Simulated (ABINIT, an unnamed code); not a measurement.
# Do two plane-wave codes agree on TlCl (Fm-3m)?, part 2 of 2

Wanted: a cross-check of GW on TlCl (Fm-3m) between programs and kinds of potentials.

ABINIT 10.8.3 and the unnamed code; LDA and many-body steps on it, plane waves. Known limits of the many-body steps: not at the basis limit; exchange with frozen shells missing; no spin-orbit coupling.

So far. Step 3 (Screening, 4×4×4 mesh, 91 bands, screening to 141.5 eV): Local fields lower ε∞ by 19 %. Step 4 (ABINIT, norm-conserving, Godby-Needs plasmon pole): The gap on the mesh goes from 2.18 eV to 3.80 eV, a correction of +1.62 eV.

**6. ABINIT, norm-conserving, contour deformation**

This step: G0W0 on LDA, plane waves, norm-conserving pseudopotentials.

File run.abi:

```
acell 3*1.0 Angstrom
rprim 
  0.000000000000 3.219550764400 3.219550764400
  3.219550764400 0.000000000000 3.219550764400
  3.219550764400 3.219550764400 0.000000000000
ntypat 2
znucl 81 17
natom 2
typat 1 2
xred 
  0.000000000000 0.000000000000 0.000000000000
  0.500000000000 0.500000000000 0.500000000000
pp_dirpath "pseudos"
pseudos "Tl.upf, Cl.upf"
ecut 27
ngkpt 4 4 4
nshiftk 1
shiftk 0 0 0
kptopt 1
chksymbreak 0
istwfk *1
occopt 1
irdwfk 1
optdriver 4
nband 91
gwcalctyp 2
ecutsigx 27
symsigma 1
nkptgw 2
kptgw 
  0.5000000000 0.0000000000 0.0000000000
  0.0000000000 0.0000000000 0.0000000000
bdgw 
  8 13
  8 13
ecuteps 5.2
irdscr 1
indata_prefix "in"
outdata_prefix "out"
tmpdata_prefix "tmp"
```

Launch:

```console
> OMP_NUM_THREADS=1 mpirun -n 4 abinit run.abi > log
```

Numbers of over 12 decimals in the logs are rounded to 6 here.

The log of the run:

```text
.Version 10.8.3 of ABINIT. v10.8.2 released Aug 2026.

 Symmetries : space group Fm -3 m (#225); Bravais cF (face-center cubic)
[... echo of the input left out ...]
== DATASET  1 ==================================================================
-   mpi_nproc: 4, omp_nthreads: 1 (-1 if OMP is not activated)

--- !DatasetInfo
iteration_state: {dtset: 1, }
dimensions: {natom: 2, nkpt: 8, mband: 91, nsppol: 1, nspinor: 1, nspden: 1, mpw: 3042, }
cutoff_energies: {ecut:  27.0, pawecutdg:  -1.0, }
electrons: {nelect:   2.00000000E+01, charge:   0.00000000E+00, occopt:   1.00000000E+00, tsmear:   1.00000000E-02, }

 SIGMA: Calculation of the GW corrections

 Based on a program developped by R.W. Godby, V. Olevano, G. Onida, and L. Reining.
 Incorporated in ABINIT by V. Olevano, G.-M. Rignanese, and M. Torrent.
.Using double precision arithmetic ; gwpc =  8

[... cell and pseudopotentials left out ...]
--------------------------------------------------------------------------------

 ==== K-mesh for the wavefunctions ====
 Number of points in the irreducible wedge :     8
[... list of points left out ...]
 Together with 48 symmetry operations and time-reversal symmetry
 yields    64 points in the full Brillouin Zone.

 ==== Q-mesh for screening function ====
 Number of points in the irreducible wedge :     8
[... list of points left out ...]
 Together with 48 symmetry operations and time-reversal symmetry
 yields    64 points in the full Brillouin Zone.

 vcoul_init : cutoff-mode = AUXILIARY_FUNCTION
 q-points for optical limit:   1
     1)      0.000010    0.000020    0.000030
 setmesh: FFT mesh size selected  =    45x   45x   45
          total number of points  =        91125

 Number of electrons calculated from density =   20.0000; Expected =   20.0000
[...]
number of omega for Sigma on real axis              0
 max omega for Sigma on real axis  [eV]           0.00
 zcut for avoiding poles [eV]                     0.10

 EPSILON^-1 parameters (SCR file):
 dimension of the eps^-1 matrix on file            259
 dimension of the eps^-1 matrix used               259
 number of plane-waves for wavefunctions          2975
 number of bands                                    91
 number of q-points in IBZ                           8
 number of frequencies                              24
 number of real frequencies                         16
 number of imag frequencies                          8

 matrix elements of self-energy operator (all in [eV])

 Perturbative Calculation

--- !SelfEnergy_ee
iteration_state: {dtset: 1, }
kpoint     : [   0.500,    0.000,    0.000, ]
spin       : 1
KS_gap     :    2.175
QP_gap     :    3.823
Delta_QP_KS:    1.648
data: !SigmaeeData |
     Band     E0 <VxcDFT>   SigX SigC(E0)      Z dSigC/dE  Sig(E)    E-E0       E
        8  -0.881 -13.991 -18.257   3.003   0.710  -0.408 -14.888  -0.898  -1.778
        8   0.000   0.000   0.000   0.002   0.000   0.000   0.001   0.001   0.001
        9  -0.881 -13.991 -18.257   3.003   0.710  -0.408 -14.888  -0.898  -1.778
[...]
--- !SelfEnergy_ee
iteration_state: {dtset: 1, }
kpoint     : [   0.000,    0.000,    0.000, ]
spin       : 1
KS_gap     :    8.549
QP_gap     :   10.247
Delta_QP_KS:    1.698
data: !SigmaeeData |
     Band     E0 <VxcDFT>   SigX SigC(E0)      Z dSigC/dE  Sig(E)    E-E0       E
[...]
13   7.496 -10.428  -6.253  -3.184   0.749  -0.335  -9.686   0.742   8.238
       13   0.000   0.000   0.000  -0.021   0.000   0.000  -0.015  -0.015  -0.015

== END DATASET(S) ==============================================================
================================================================================

 -outvars: echo values of variables after computation  --------
           etotal      0.0000000000E+00
            nband          91
             nkpt           8
          spgroup         225
 [... the other variables as echoed above ...]

 Calculation completed.
```

Numbers from this step:

```yaml
g0w0_gap_on_the_points_computed: 3.823 eV
starting_gap_on_the_mesh: 2.175 eV
k_of_the_valence_top: 0.5, 0, 0
k_of_the_conduction_bottom: 0.5, 0, 0
z_at_the_valence_top: 0.758
z_at_the_conduction_bottom: 0.812
least_direct_g0w0_gap_on_the_computed_points: 3.823 eV
```

Against G0W0 in ABINIT (4×4×4 mesh, 91 bands, screening to 141.5 eV, Godby-Needs plasmon pole), the gap moves by +0.025 eV.

**7. The unnamed code, norm-conserving, Godby-Needs plasmon pole**

This step: unnamed code; G0W0 on LDA, plane waves, norm-conserving pseudopotentials.

G0W0 replaces the xc potential by the self-energy, built once from these orbitals. Only a window of levels is corrected, while the sums run over the empty bands that the input names.

File input.yaml:

```yaml
crystal:
  lattice:
    - [0.0, 3.2195507644, 3.2195507644]
    - [3.2195507644, 0.0, 3.2195507644]
    - [3.2195507644, 3.2195507644, 0.0]
  atoms:
    - { symbol: Tl, position: [0.0, 0.0, 0.0] }
    - { symbol: Cl, position: [0.5, 0.5, 0.5] }
kpoints:
  mp_grid: { grid: [4, 4, 4] }
hamiltonian:
  xc: lda
  pseudopotentials: { kind: nc, accuracy: standard }
scf:
  occupations: { method: fixed }
gw:
  n_empty_bands: 81
  ecut_chi: 141.5
  qp_bands: [v2, c2]
  qp_kpoints: [[0.5, 0.0, 0.0], [0.0, 0.0, 0.0]]
  screening: { model: godby_needs }
  pair_densities: pseudo
  plasmon_pole_fit_frequency: 20.3266
basis:
  ecutwfc: 734.71
```

Launch:

```console
> dft run input.yaml --threads 4 --pin off --max-ram 5529MiB --backend cpu --events-out ev --progress --plain --runs-dir out
```

The log of the run:

```text
Warning: basis.ecutwfc = 734.71 eV is below the records' recommended 843.552974 eV, and the density's cutoff is lower with it unless basis.ecutrho_ratio is high enough to keep the records' density cutoff: compare with a run at a higher cutoff
Engine: dft, aarch64-unknown-linux-gnu
Pseudopotentials: kind: nc
Pseudopotential: Tl, nc, valence charge 13, recommended cutoff 843.552974 eV (normal), Tl.nc.paw (PseudoDojo's, or run here from an input of PseudoDojo's; its table is named by hamiltonian.pseudopotentials.accuracy)
Pseudopotential: Cl, nc, valence charge 7, recommended cutoff 761.918815 eV (normal), Cl.nc.paw (PseudoDojo's, or run here from an input of PseudoDojo's; its table is named by hamiltonian.pseudopotentials.accuracy)
Functional definition: SPW92
  exchange = slater_x
  correlation = pw_c
Crystal: 2 atoms, lattice volume = 66.745 Å³
Basis set: ecut = 734.71 eV, 2975 PW (Γ)
Bands: 14, of which v1, the nominal top of the filled ones, is band 10 counted from 1 (9 counted from 0)
Symmetry: 48 space group operations
Space group: Fm-3m (ITA 225), of the structure as read, at distance tolerance 4.1e-5 Å
k-points: 8 of 64
Non-local potential: Tl, projectors of the file, l = 0: 2, l = 1: 2, l = 2: 2
Non-local potential: Cl, projectors of the file, l = 0: 2, l = 1: 2, l = 2: 2
Initial density: superposition of atomic densities (chi_scale 0.1, normalization cell, long waves kept (reshape's long-wave potential 0.00 eV rms))
Initial wavefunctions: pseudopotential atomic-orbital guess
Functional: x = slater, c = lda
SCF iter   1: F=—  HF=-2099.740024 eV  |F-HF|=—  |Δ(HF+E_count)|=         —  Δρ=4.25e-2  dr2=2.07e0  ethr=3.10e-3  ⟨swp⟩=4.9  Hψ=590  notcnv=0  defer=10
preconditioner: auto → none  [insulator: Δε(μ)=1.563 eV  Ē_g=13.391 eV  n_scr=14 (ndim 8)  ℏωp=20.3 eV  f_vac=0.012  ε∞_Penn≈3.3]
SCF iter   2: F=—  HF=-2099.096625 eV  |F-HF|=—  |Δ(HF+E_count)|=   6.43e-1  Δρ=1.60e-2  dr2=2.94e-1  ethr=3.10e-3  ⟨swp⟩=3.0  Hψ=312  notcnv=0  defer=6
SCF iter   3: F=—  HF=-2099.003128 eV  |F-HF|=—  |Δ(HF+E_count)|=   9.35e-2  Δρ=3.71e-3  dr2=8.46e-3  ethr=1.47e-3  ⟨swp⟩=2.8  Hψ=229  notcnv=0  defer=10
SCF iter   4: F=—  HF=-2099.001518 eV  |F-HF|=—  |Δ(HF+E_count)|=   1.61e-3  Δρ=1.05e-3  dr2=6.38e-4  ethr=4.23e-5  ⟨swp⟩=2.8  Hψ=195  notcnv=0  defer=10
SCF iter   5: F=—  HF=-2099.001495 eV  |F-HF|=—  |Δ(HF+E_count)|=   2.30e-5  Δρ=1.10e-4  dr2=6.98e-6  ethr=3.19e-6  ⟨swp⟩=2.8  Hψ=197  notcnv=0  defer=10
SCF iter   6: F=—  HF=-2099.001495 eV  |F-HF|=—  |Δ(HF+E_count)|=   2.35e-8  Δρ=2.65e-5  dr2=4.18e-7  ethr=3.49e-8  ⟨swp⟩=2.2  Hψ=181  notcnv=0  defer=9
SCF iter   7: F=-2099.001495 eV  HF=-2099.001495 eV  |F-HF|=1.76e-8  |Δ(HF+E_count)|=   1.60e-7  Δρ=6.05e-6  dr2=2.05e-8  ethr=5.00e-10  ⟨swp⟩=6.9  Hψ=621  notcnv=0
SCF 1 converged in 7 iterations: F = -2099.001495 eV  dr2 = 2.05e-8
NSCF: frozen V_eff on 8 k-points
G₀W₀ screening: q 1/8
[... further progress lines ...]
NSCF: frozen V_eff on 1 k-points
SCF converged after 7 iterations
Free energy (F): -2099.001495 eV
Harris-Foulkes:  -2099.001495 eV  (|F-HF|=1.76e-8)
Internal energy: -2099.001495 eV  (E = F + TS)
E sigma→0 (E₀):  -2099.001495 eV
Fermi energy:    3.523818 eV
--- Per-component energies (eV) ---
  E_band       = -72.816192
  E_kinetic    = 1003.376696
  E_local      = -1341.221186  (includes V_loc(G=0)·N_el)
  E_nonlocal   = -225.188764
  E_hartree    = 438.915941
  E_xc         = -635.540002
  E_vxc        = -387.611320  (∫ρ·V_xc dr)
  E_ewald      = -1339.344180
  E_smearing   = -0.000000  (= −TS)
  E_closure    = -0.000000  (closes the sum)
  Σ components = -2099.001495   (vs F -2099.001495, Δ=0.00e0)
--- Band table (eV; the first three rows and the last of 8) ---
  k-point 0: bands = [... 6 lower, -0.6355, 1.7306, 1.7306, 1.7306, 10.2767, 10.2767, 10.2767, 12.2338]
  k-point 1: bands = [... 6 lower, -1.1904, 1.8120, 1.8120, 2.5767, 7.4746, 8.9532, 8.9532, 11.9156]
  k-point 2: bands = [... 6 lower, -1.5864, 1.9022, 1.9022, 3.5238, 5.6974, 8.1170, 8.1170, 12.6227]
  k-point 7: bands = [... 6 lower, -0.7226, 0.8432, 0.8432, 2.6117, 7.7393, 8.3917, 8.3917, 13.1042]
--- G₀W₀: ω_p = 20.3266 eV, 64 q-points, 81 empty bands' worth ---
  eigenvalues of the whole cell's RPA ε∞ on this k-mesh (on a slab, of 1 + 4πα/V) = 4.5197, 4.5197, 4.5197; static W/v taken at q = 0 is 0.221254
  GN-PPA: 790672/4183357 pairs with Re ω̃² < 0 across q-mesh
    ik  band        ε_KS         Σx   Σc(E_QP)       V_xc       Z   E_QP_lin       E_QP  E_QP is
     0     9      1.7306   -18.2192     3.4327   -13.6643  0.7649     0.5910     0.6084  root
     0    10      1.7306   -18.2192     3.4327   -13.6643  0.7649     0.5910     0.6084  root
     0    11     10.2767    -6.2537    -3.3492   -10.4285  0.7933    11.1023    11.1024  root
     0    12     10.2767    -6.2537    -3.3492   -10.4285  0.7933    11.1023    11.1024  root
     2     9      1.9022   -18.3574     3.3164   -13.9898  0.7655     0.8501     0.8510  root
     2    10      3.5238   -17.3132     1.8476   -14.3870  0.7859     2.4360     2.4452  root
     2    11      5.6974    -5.0740    -2.7925    -8.4355  0.8290     6.2684     6.2663  root
     2    12      8.1170    -5.7568    -2.9544    -9.4891  0.8223     8.8998     8.8948  root
```

It took 9 s on 4 threads; peak memory 0.44 GiB; 34 s of CPU time.

Reading the cycles: dr2 is the Hartree energy of the density residual (eV), the measure of convergence; HF is the Harris–Foulkes estimate of the energy, which meets the free energy F at convergence.

This step gave:

* G0W0 gap on the points computed: 3.821 eV
* starting gap on the mesh: 2.174 eV
* Z at the valence top: 0.7859
* Z at the conduction bottom: 0.8290
* k of the valence top: 0, 0, -0.5
* k of the conduction bottom: 0, 0, -0.5
* gap by the linearised equation: 3.832 eV

Against G0W0 in ABINIT (4×4×4 mesh, 91 bands, screening to 141.5 eV, Godby-Needs plasmon pole), the gap moves by +0.023 eV.

**8. The unnamed code, PAW, contour deformation**

This step: G0W0 on LDA, plane waves, PAW.

input.yaml, the sections that differ from step 7:

```yaml
hamiltonian:
  xc: lda
gw:
  n_empty_bands: 81
  ecut_chi: 141.5
  qp_bands: [v2, c2]
  qp_kpoints: [[0.5, 0.0, 0.0], [0.0, 0.0, 0.0]]
  screening: { model: contour_deformation }
# crystal, kpoints, scf: as in step 7
# basis: removed
```

The log of the run:

```text
[...]
Crystal: 2 atoms, lattice volume = 66.745 Å³
Basis set: ecut = 420 eV, 1291 PW (Γ)
Bands: 14, of which v1, the nominal top of the filled ones, is band 10 counted from 1 (9 counted from 0)
Symmetry: 48 space group operations
[...]
k-points: 8 of 64
[...]
SCF iter   1: F=—  HF=-12192.351170 eV  |F-HF|=—  |Δ(HF+E_count)|=         —  Δρ=6.08e-3  dr2=3.82e-2  ethr=1.77e-3  ⟨swp⟩=4.0  Hψ=508  notcnv=0  defer=6
[...]
SCF iter   6: F=-12192.336902 eV  HF=-12192.336902 eV  |F-HF|=3.82e-11  |Δ(HF+E_count)|=   5.82e-8  Δρ=2.43e-6  dr2=3.15e-9  ethr=5.00e-10  ⟨swp⟩=4.0  Hψ=431  notcnv=0
SCF 1 converged in 6 iterations: F = -12192.336902 eV  dr2 = 3.15e-9
[...]
NSCF: frozen V_eff on 8 k-points
G₀W₀ screening: q 1/8
[... further progress lines ...]
[...]
SCF converged after 6 iterations
Free energy (F): -12192.336902 eV
[...]
Internal energy: -12192.336902 eV  (E = F + TS)
E sigma→0 (E₀):  -12192.336902 eV
Fermi energy:    3.362884 eV
[...]
--- Band table (eV; the first three rows and the last of 8) ---
  k-point 0: bands = [... 6 lower, -0.7943, 1.5597, 1.5597, 1.5597, 10.1164, 10.1164, 10.1164, 12.0628]
  k-point 1: bands = [... 6 lower, -1.3518, 1.6418, 1.6418, 2.4109, 7.3090, 8.7889, 8.7889, 11.7402]
  k-point 2: bands = [... 6 lower, -1.7485, 1.7328, 1.7328, 3.3629, 5.5287, 7.9509, 7.9509, 12.4545]
  k-point 7: bands = [... 6 lower, -0.8821, 0.6739, 0.6739, 2.4468, 7.5738, 8.2234, 8.2234, 12.9286]
--- G₀W₀: contour deformation, 6 samples at zero and on the imaginary axis and 2 off it, 64 q-points, 81 empty bands' worth ---
[...]
bands read: the sum over 91 bands ends inside a degenerate multiplet in 1 slot, whose members it reads at an even weight; the widest, k=3: bands 91 to 92 (counted from 1) at 1/2 each
[...]
0     9      1.5597   -20.1559     3.4608   -15.9944  0.7155     0.8449     0.8590  root
     0    10      1.5597   -20.1559     3.4608   -15.9944  0.7155     0.8449     0.8590  root
     0    11     10.1164    -7.2415    -4.2630   -12.6776  0.7443    11.3459    11.2895  root
     0    12     10.1164    -7.2415    -4.2630   -12.6776  0.7443    11.3459    11.2895  root
     2     9      1.7328   -20.7672     3.4094   -16.6394  0.7208     1.0005     1.0145  root
     2    10      3.3629   -19.9582     1.8046   -17.6321  0.7601     2.8366     2.8415  root
     2    11      5.5287    -5.7207    -3.1457    -9.6740  0.8113     6.3472     6.3363  root
     2    12      7.9509    -6.3225    -3.5327   -10.9617  0.7971     9.0851     9.0573  root
```

The job ended after 7.9 s (4 threads; peak memory 0.34 GiB; 28 s of CPU time).

This step gave:

| Item | Value |
| --- | --- |
| G0W0 gap on the points computed | 3.495 eV |
| starting gap on the mesh | 2.166 eV |
| Z at the valence top | 0.7601 |
| Z at the conduction bottom | 0.8113 |
| k of the valence top | 0, 0, -0.5 |
| k of the conduction bottom | 0, 0, -0.5 |
| gap by the linearised equation | 3.511 eV |

Against G0W0 in ABINIT (4×4×4 mesh, 91 bands, screening to 141.5 eV, contour deformation), the gap moves by −0.328 eV.

**9. The unnamed code, norm-conserving, contour deformation**

This step: G0W0 on LDA, plane waves, norm-conserving pseudopotentials.

Edit input.yaml of step 8 so:

```diff
@@ -12,2 +12,3 @@
   xc: lda
+  pseudopotentials: { kind: nc, accuracy: standard }
 scf:
@@ -20 +21,4 @@
   screening: { model: contour_deformation }
+  pair_densities: pseudo
+basis:
+  ecutwfc: 734.71
```

The log of the run:

```text
[...]
Crystal: 2 atoms, lattice volume = 66.745 Å³
Basis set: ecut = 734.71 eV, 2975 PW (Γ)
Bands: 14, of which v1, the nominal top of the filled ones, is band 10 counted from 1 (9 counted from 0)
Symmetry: 48 space group operations
[...]
k-points: 8 of 64
[...]
0    11     10.2767    -6.2537    -3.4785   -10.4285  0.7429    10.9919    10.9729  root
     0    12     10.2767    -6.2537    -3.4785   -10.4285  0.7429    10.9919    10.9729  root
     2     9      1.9022   -18.3574     3.4134   -13.9898  0.7200     0.9222     0.9480  root
     2    10      3.5238   -17.3132     1.8480   -14.3870  0.7576     2.4219     2.4456  root
     2    11      5.6974    -5.0740    -2.7865    -8.4355  0.8104     6.2774     6.2723  root
     2    12      8.1170    -5.7568    -2.9733    -9.4891  0.7957     8.8876     8.8759  root
[key lines of the parts left out:]
SCF converged after 7 iterations
Free energy (F): -2099.001495 eV
Fermi energy:    3.523818 eV
```

Wall time 10 s (4 threads); peak memory 0.39 GiB.

This step gave:

- G0W0 gap on the points computed: 3.827 eV
- starting gap on the mesh: 2.174 eV
- k of the valence top: 0, 0, -0.5
- k of the conduction bottom: 0, 0, -0.5
- gap by the linearised equation: 3.856 eV

Against G0W0 in ABINIT (4×4×4 mesh, 91 bands, screening to 141.5 eV, contour deformation), the gap moves by +0.004 eV.

**10. Side by side**

Times are wall times on the hardware named with each run, good to a factor of about two. A run's time includes the screening step that it read.

```csv
run,mesh,bands,screening cutoff (eV),DFT gap (eV),gap on the mesh (eV),direct (eV),ε∞ used,time
"ABINIT, norm-conserving, Godby-Needs plasmon pole",4×4×4,91,141.5,2.175,3.798,3.798,4.52,-
"ABINIT, norm-conserving, contour deformation",4×4×4,91,141.5,2.175,3.823,3.823,4.55,-
"unnamed code, norm-conserving, Godby-Needs plasmon pole",4×4×4,91,141.5,2.174,3.821,-,4.52,9 s
"unnamed code, PAW, contour deformation",4×4×4,91,141.5,2.166,3.495,-,4.54,7.9 s
"unnamed code, norm-conserving, contour deformation",4×4×4,91,141.5,2.174,3.827,-,4.52,10 s
```

**11. Summary of results**

```
ABINIT, norm-conserving, Godby-Needs plasmon pole : 3.798 eV
ABINIT, norm-conserving, contour deformation      : 3.823 eV
unnamed code, norm-conserving, Godby-Needs plasmon pole : 3.821 eV
unnamed code, PAW, contour deformation                  : 3.495 eV
unnamed code, norm-conserving, contour deformation      : 3.827 eV
known limits                                      : not at the basis limit; exchange with frozen shells missing; no spin-orbit coupling
```

In words: unnamed code, norm-conserving, Godby-Needs plasmon pole lies +0.023 eV from ABINIT, norm-conserving, Godby-Needs plasmon pole; the starts differ by −0.002 eV and the shifts by +0.025 eV. The unnamed code solves the quasiparticle equation for its root while ABINIT linearises it; linearised, the unnamed code gives 3.832 eV, +0.034 eV from ABINIT. The unnamed code, PAW, contour deformation lies −0.328 eV from ABINIT, norm-conserving, contour deformation; the starts differ by −0.010 eV and the shifts by −0.319 eV. The unnamed code solves the quasiparticle equation for its root while ABINIT linearises it; linearised, the unnamed code gives 3.511 eV, −0.312 eV from ABINIT. The unnamed code, norm-conserving, contour deformation lies +0.004 eV from ABINIT, norm-conserving, contour deformation; the starts differ by −0.002 eV and the shifts by +0.006 eV. The unnamed code solves the quasiparticle equation for its root while ABINIT linearises it; linearised, the unnamed code gives 3.856 eV, +0.033 eV from ABINIT. Rows with PAW differ in potentials and in the treatment of core-valence exchange; only pairs with norm-conserving files and the same frequency model test the programs themselves. The unnamed code builds its density on the GW mesh itself and its time holds the whole chain; ABINIT read a density from a denser mesh. Bands and cutoff are finite, so the gap is not at the basis limit. The miss can reach some tenths of an eV and take either sign; the mesh is an error of its own. In the G0W0 runs levels were corrected at 2 k points alone, so a gap called «on the mesh» is the least over those, and an edge elsewhere would be missed. Where an edge is built on 6p states of lead, bismuth or thallium, scalar-relativistic gaps usually stand too wide, by a few tenths to over one eV. The norm-conserving file of at least one element keeps a d shell over frozen s and p shells of the same row. Exchange with those shells is missing from the self-energy, an error of 0.3 to 0.9 eV in cases checked, whose sign depends on which edge lies on those atoms. The many-body steps are scalar-relativistic: spin-orbit coupling is not in them.

[Paths, hosts, dates, memory and timing lines, banners, echoed tables and standing remarks are left out of the program output.]

[Logs are printed without paths, hosts, clocks, repeated set-up lines and the standing remarks that a program may print on its own settings, such as how far it seeks lower states.]

[Runs of the session that timed out or met a known fault of the program may be left out.]

[Hosts, paths, dates, database ids (printed as entryN), source tags and the programs' standing remarks are cut or masked in the printed files.]

[G0W0 gaps are taken among the corrected bands and points alone; a level outside them can change the order at an edge.]

[Where the unnamed code stands beside ABINIT at settings called matched, ABINIT's density can come from a denser mesh and the files from another edition; pairs whose starting gaps differed by over 0.03 eV were left out, so agreement reads better than it is.]
